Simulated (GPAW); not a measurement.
# Dielectric function and optical constants of RbCl, part 2 of 2

Wanted: where RbCl starts to absorb, how strongly, and its refractive index. The cell comes from an older database entry, whose edges can differ from later determinations, mostly by under a per cent.

GPAW 26.7.0; DFT, PBE, plane-wave PAW (GPAW data sets), scalar-relativistic, RPA, optical limit.

So far. Step 2 (Ground state): There is a gap, 5.05 eV on this mesh (points off the mesh can give less), so no carriers' term is needed.

The database entry behind the starting cell differs from later determinations by our own check (about 0.5 % short), so it need not match the best structure at ambient conditions.

## 4. Dielectric function, RPA

Transitions between filled and empty bands, summed over the zone, give the optical response, so mesh, band count and broadening shape it.

The induced potential is part of this response.

This step: DFT, PBE, plane-wave PAW (GPAW data sets), scalar-relativistic, RPA, optical limit (GPAW 26.7.0).

Contents of df.py:

```python
from gpaw.response.df import DielectricFunction

df = DielectricFunction('full.gpw', frequencies={'type': 'nonlinear', 'domega0': 0.03, 'omega2': 8},
                        ecut=60,
                        eta=0.15,
                        nbands=43,
                        txt='df.txt')
for direction in ['x']:
    df.get_dielectric_function(xc='RPA', direction=direction, filename=f'df_{direction}.csv')
```

On the command line:

```bash
> OMP_NUM_THREADS=1 python df.py
```

Numbers of over 12 decimals in the logs are rounded to 6 here.

The log of the run:

```text
Using integrator: PointIntegrator
NonLinearFrequencyDescriptor(from 0.000 to 59.990 eV, 488 points)
Nonperiodic BCs:  [False False False]
Using integrator: PointIntegrator
NonLinearFrequencyDescriptor(from 0.000 to 59.990 eV, 488 points)
Nonperiodic BCs:  [False False False]

Calculating chi0 body with:
    Ground state adapter containing:
    Number of spins: 1
    Number of kpoints: 729
    Number of irreducible kpoints: 35
    Number of completely occupied states: 8
    Number of partially occupied states: 8

    Linear response parametrization:
    q_c: [0.0, 0.0, 0.0]
    Number of frequency points: 488
    Planewave cutoff: 60.0
    Number of bands: 43
    Number of planewaves: 65
    Broadening (eta): 0.15

Integrating chi0 body.

Symmetries of q_c:
    Direct symmetries (Uq -> q): 48
    Indirect symmetries (TUq -> q): 0
In total 48 allowed symmetries.

35 groups of equivalent kpoints. 95.198903% reduction.

Integral kind: spectral function

Calculating chi0 optical extensions with:
    Ground state adapter containing:
    Number of spins: 1
    Number of kpoints: 729
    Number of irreducible kpoints: 35
    Number of completely occupied states: 8
    Number of partially occupied states: 8

    Linear response parametrization:
    Number of frequency points: 488
    Planewave cutoff: 60.0
    Number of bands: 43
    Number of planewaves: 65
    Broadening (eta): 0.15
Integrating chi0 head and wings.

Symmetries of q_c:
    Direct symmetries (Uq -> q): 48
    Indirect symmetries (TUq -> q): 0
In total 48 allowed symmetries.

35 groups of equivalent kpoints. 95.198903% reduction.

Integral kind: spectral function wings
```

It took 8 s on 1 thread of Arm Neoverse V2, shared host; peak memory 0.3 GiB.

This step gave:

| Item | Value |
| --- | --- |
| electronic dielectric constant ε∞, mean over x, y and z (by symmetry where fewer were run) | 2.196 |
| main peak of Im epsilon, first axis | 10.71 eV |

Some rows of df_x.csv (energy; Re and Im without local fields; Re and Im with them):

```text
0.000000, 2.599407, -0.000000, 2.195457, -0.000000
0.555532, 2.604620, 0.002833, 2.199176, 0.002022
1.143969, 2.621868, 0.006024, 2.211491, 0.004303
1.768324, 2.654711, 0.009896, 2.234971, 0.007082
2.431988, 2.709259, 0.015047, 2.274075, 0.010808
3.138794, 2.796937, 0.022809, 2.337255, 0.016499
3.893091, 2.942859, 0.037100, 2.443572, 0.027276
4.699832, 3.227370, 0.082250, 2.657398, 0.064009
5.564682, 3.505544, 0.452451, 2.810664, 0.391226
6.494155, 4.137114, 1.151966, 3.142306, 0.786390
7.495775, 3.490096, 2.480059, 2.839550, 1.605762
8.578281, 1.741607, 1.746079, 1.342571, 1.392494
9.751884, 3.036712, 3.447107, 2.595043, 1.659628
11.028587, 0.239311, 2.081502, 0.915266, 1.979704
12.422601, 1.267478, 0.923549, 0.856885, 0.739140
13.950874, 1.548711, 1.034779, 1.070780, 0.705542
15.633783, 0.665745, 2.935216, 1.615350, 0.982142
17.496047, 1.293245, 2.020418, 0.819360, 1.370282
19.567954, 0.129573, 1.454692, 0.869270, 0.791370
```

The Im ε, E ∥ x has structure finer than the step of the table below, so its rows give means over 1 eV, whole bins alone (the curve runs from 0 to 21.9 eV). Peaks (eV: height): 7.9: 2.22, 10.7: 2.42, 17.4: 1.49, 20.6: 1.20.

Values under the direct gap are tails of Lorentzian lines. Im ε, E ∥ x against photon energy; means over each step:

| photon energy (eV) | Im ε, E ∥ x |
| --- | --- |
| 1 | 0.00376 |
| 2 | 0.00836 |
| 3 | 0.0154 |
| 4 | 0.0311 |
| 5 | 0.184 |
| 6 | 0.592 |
| 7 | 1.23 |
| 8 | 1.90 |
| 9 | 1.02 |
| 10 | 1.88 |
| 11 | 2.07 |
| 12 | 0.939 |
| 13 | 0.690 |
| 14 | 0.633 |
| 15 | 0.649 |
| 16 | 1.05 |
| 17 | 1.34 |
| 18 | 1.15 |
| 19 | 0.927 |
| 20 | 0.898 |
| 21 | 0.950 |

Re ε, E ∥ x against photon energy:

| photon energy (eV) | Re ε, E ∥ x |
| --- | --- |
| 0 | 2.20 |
| 1 | 2.21 |
| 2 | 2.25 |
| 3 | 2.32 |
| 4 | 2.46 |
| 5 | 2.80 |
| 6 | 3.02 |
| 7 | 2.87 |
| 8 | 2.13 |
| 9 | 1.84 |
| 10 | 2.27 |
| 11 | 0.905 |
| 12 | 0.608 |
| 13 | 1.01 |
| 14 | 1.06 |
| 15 | 1.51 |
| 16 | 1.46 |
| 17 | 1.33 |
| 18 | 0.777 |
| 19 | 0.723 |
| 20 | 0.945 |
| 21 | 0.534 |

The reflectivity at normal incidence, E ∥ x has structure finer than the step of the table below, so its rows give means over 0.5 eV, whole bins alone (the curve runs from 0 to 21.9 eV). Peaks (eV: height): 7.91: 11.9, 10.81: 14.0, 11.33: 15.6, 17.39: 8.33, 20.82: 7.99.

Table of reflectivity at normal incidence, E ∥ x by photon energy; means over each step:

| photon energy (eV) | reflectivity at normal incidence, E ∥ x (%) |
| --- | --- |
| 0.5 | 3.78 |
| 1.0 | 3.82 |
| 1.5 | 3.89 |
| 2.0 | 3.99 |
| 2.5 | 4.13 |
| 3.0 | 4.31 |
| 3.5 | 4.57 |
| 4.0 | 4.92 |
| 4.5 | 5.46 |
| 5.0 | 6.37 |
| 5.5 | 6.94 |
| 6.0 | 7.63 |
| 6.5 | 8.37 |
| 7.0 | 8.75 |
| 7.5 | 9.78 |
| 8.0 | 11.1 |
| 8.5 | 7.54 |
| 9.0 | 4.47 |
| 9.5 | 7.34 |
| 10.0 | 11.0 |
| 10.5 | 11.6 |
| 11.0 | 13.3 |
| 11.5 | 12.9 |
| 12.0 | 6.22 |
| 12.5 | 3.30 |
| 13.0 | 2.53 |
| 13.5 | 2.34 |
| 14.0 | 2.23 |
| 14.5 | 1.67 |
| 15.0 | 2.46 |
| 15.5 | 4.00 |
| 16.0 | 4.77 |
| 16.5 | 4.96 |
| 17.0 | 6.74 |
| 17.5 | 7.57 |
| 18.0 | 6.64 |
| 18.5 | 5.87 |
| 19.0 | 5.41 |
| 19.5 | 3.93 |
| 20.0 | 3.90 |
| 20.5 | 6.10 |
| 21.0 | 6.92 |
| 21.5 | 4.35 |

Refractive index n and extinction k against photon energy:

| photon energy (eV) | n | k |
| --- | --- | --- |
| 0 | 1.48 | 0 |
| 1 | 1.49 | 0.00125 |
| 2 | 1.50 | 0.00276 |
| 3 | 1.52 | 0.00498 |
| 4 | 1.57 | 0.00944 |
| 5 | 1.67 | 0.0401 |
| 6 | 1.75 | 0.199 |
| 7 | 1.73 | 0.374 |
| 8 | 1.61 | 0.678 |
| 9 | 1.39 | 0.295 |
| 10 | 1.64 | 0.645 |
| 11 | 1.24 | 0.803 |
| 12 | 0.921 | 0.489 |
| 13 | 1.06 | 0.327 |
| 14 | 1.08 | 0.311 |
| 15 | 1.25 | 0.240 |
| 16 | 1.28 | 0.426 |
| 17 | 1.27 | 0.535 |
| 18 | 1.04 | 0.553 |
| 19 | 0.976 | 0.478 |
| 20 | 1.05 | 0.405 |
| 21 | 0.895 | 0.516 |

The Im ε, E ∥ x has structure finer than the step of the table below, so its rows give means over 0.5 eV, whole bins alone (the curve runs from 0 to 21.9 eV). Peaks (eV: height): without local fields 7.91: 3.11, 9.96: 3.70, 15.44: 3.09, 17.83: 2.56; with local fields 7.91: 2.22, 10.74: 2.42, 17.39: 1.49, 20.57: 1.20.

Values under the direct gap are tails of Lorentzian lines. Im ε, E ∥ x against photon energy; means over each step:

| photon energy (eV) | without local fields | with local fields |
| --- | --- | --- |
| 0.5 | 0.00255 | 0.00182 |
| 1.0 | 0.00522 | 0.00373 |
| 1.5 | 0.00817 | 0.00584 |
| 2.0 | 0.0116 | 0.00829 |
| 2.5 | 0.0157 | 0.0113 |
| 3.0 | 0.0211 | 0.0152 |
| 3.5 | 0.0286 | 0.0209 |
| 4.0 | 0.0406 | 0.0300 |
| 4.5 | 0.0652 | 0.0498 |
| 5.0 | 0.170 | 0.141 |
| 5.5 | 0.460 | 0.396 |
| 6.0 | 0.774 | 0.635 |
| 6.5 | 1.24 | 0.868 |
| 7.0 | 1.84 | 1.22 |
| 7.5 | 2.44 | 1.57 |
| 8.0 | 2.84 | 2.08 |
| 8.5 | 1.90 | 1.52 |
| 9.0 | 1.40 | 0.879 |
| 9.5 | 2.41 | 1.21 |
| 10.0 | 3.56 | 2.06 |
| 10.5 | 3.09 | 2.17 |
| 11.0 | 2.14 | 2.12 |
| 11.5 | 1.19 | 1.46 |
| 12.0 | 0.893 | 0.908 |
| 12.5 | 0.948 | 0.742 |
| 13.0 | 0.941 | 0.688 |
| 13.5 | 1.07 | 0.680 |
| 14.0 | 1.01 | 0.653 |
| 14.5 | 1.25 | 0.527 |
| 15.0 | 2.33 | 0.616 |
| 15.5 | 2.97 | 0.900 |
| 16.0 | 2.12 | 1.08 |
| 16.5 | 1.47 | 1.11 |
| 17.0 | 1.34 | 1.37 |
| 17.5 | 2.08 | 1.34 |
| 18.0 | 2.33 | 1.15 |
| 18.5 | 1.86 | 1.04 |
| 19.0 | 1.41 | 0.935 |
| 19.5 | 1.43 | 0.813 |
| 20.0 | 1.49 | 0.869 |
| 20.5 | 0.912 | 1.11 |
| 21.0 | 0.684 | 0.937 |
| 21.5 | 0.788 | 0.794 |

At chosen wavelengths:

| wavelength (nm) | n | k | R (%) | 1/α |
| --- | --- | --- | --- | --- |
| 1550 | 1.48 | 0.001 | 3.8 | 124 µm |
| 1064 | 1.49 | 0.001 | 3.8 | 57 µm |
| 800 | 1.49 | 0.002 | 3.9 | 31 µm |
| 405 | 1.53 | 0.005 | 4.3 | 6.2 µm |
| 365 | 1.54 | 0.006 | 4.5 | 4.6 µm |
| 248 | 1.67 | 0.040 | 6.3 | 493 nm |
| 193 | 1.76 | 0.199 | 8.0 | 77 nm |

Below the direct gap, k and the depth come from the tails of the Lorentzian lines, not from transitions.

Rows near the edge hang on the gap, which this functional as a rule makes too small, and phonon-assisted absorption is left out.

## 5. Summary of results

| Quantity | Value |
| --- | --- |
| electronic dielectric constant ε∞, mean over x, y and z (by symmetry where fewer were run) (RPA) | 2.20 |
| main peak of Im epsilon, first axis | 10.7 eV |

**Reading.** At this level (PBE, RPA) RbCl has ε∞ = 2.20 and n = 1.48 at 1550 nm, and Im ε peaks at 10.7 eV. On the mesh the gap is 5.05 eV and the least direct gap 5.05 eV. Local fields change the static value along x from 2.60 to 2.20 (-16 %). Distinct maxima of Im ε, read by a parabola through the highest points, lie at 7.93 eV (2.2), 10.13 eV (2.3), 10.71 eV (2.4) and 11.19 eV (2.1). Excitons and phonon-assisted transitions are missing; PBE gaps are as a rule too small, which pulls the onset down and ε∞ up. The sum runs over mesh points, so small or evenly spaced maxima can still be ripples of the mesh.

[Machine, clock and banner lines and Python warnings are left out of the logs.]

[Logs are printed without paths, hosts, clocks, repeated set-up lines and the standing remarks that a program may print on its own settings, such as how far it seeks lower states.]

[Hosts, paths, dates, database ids (printed as entryN), source tags and the programs' standing remarks are cut or masked in the printed files.]
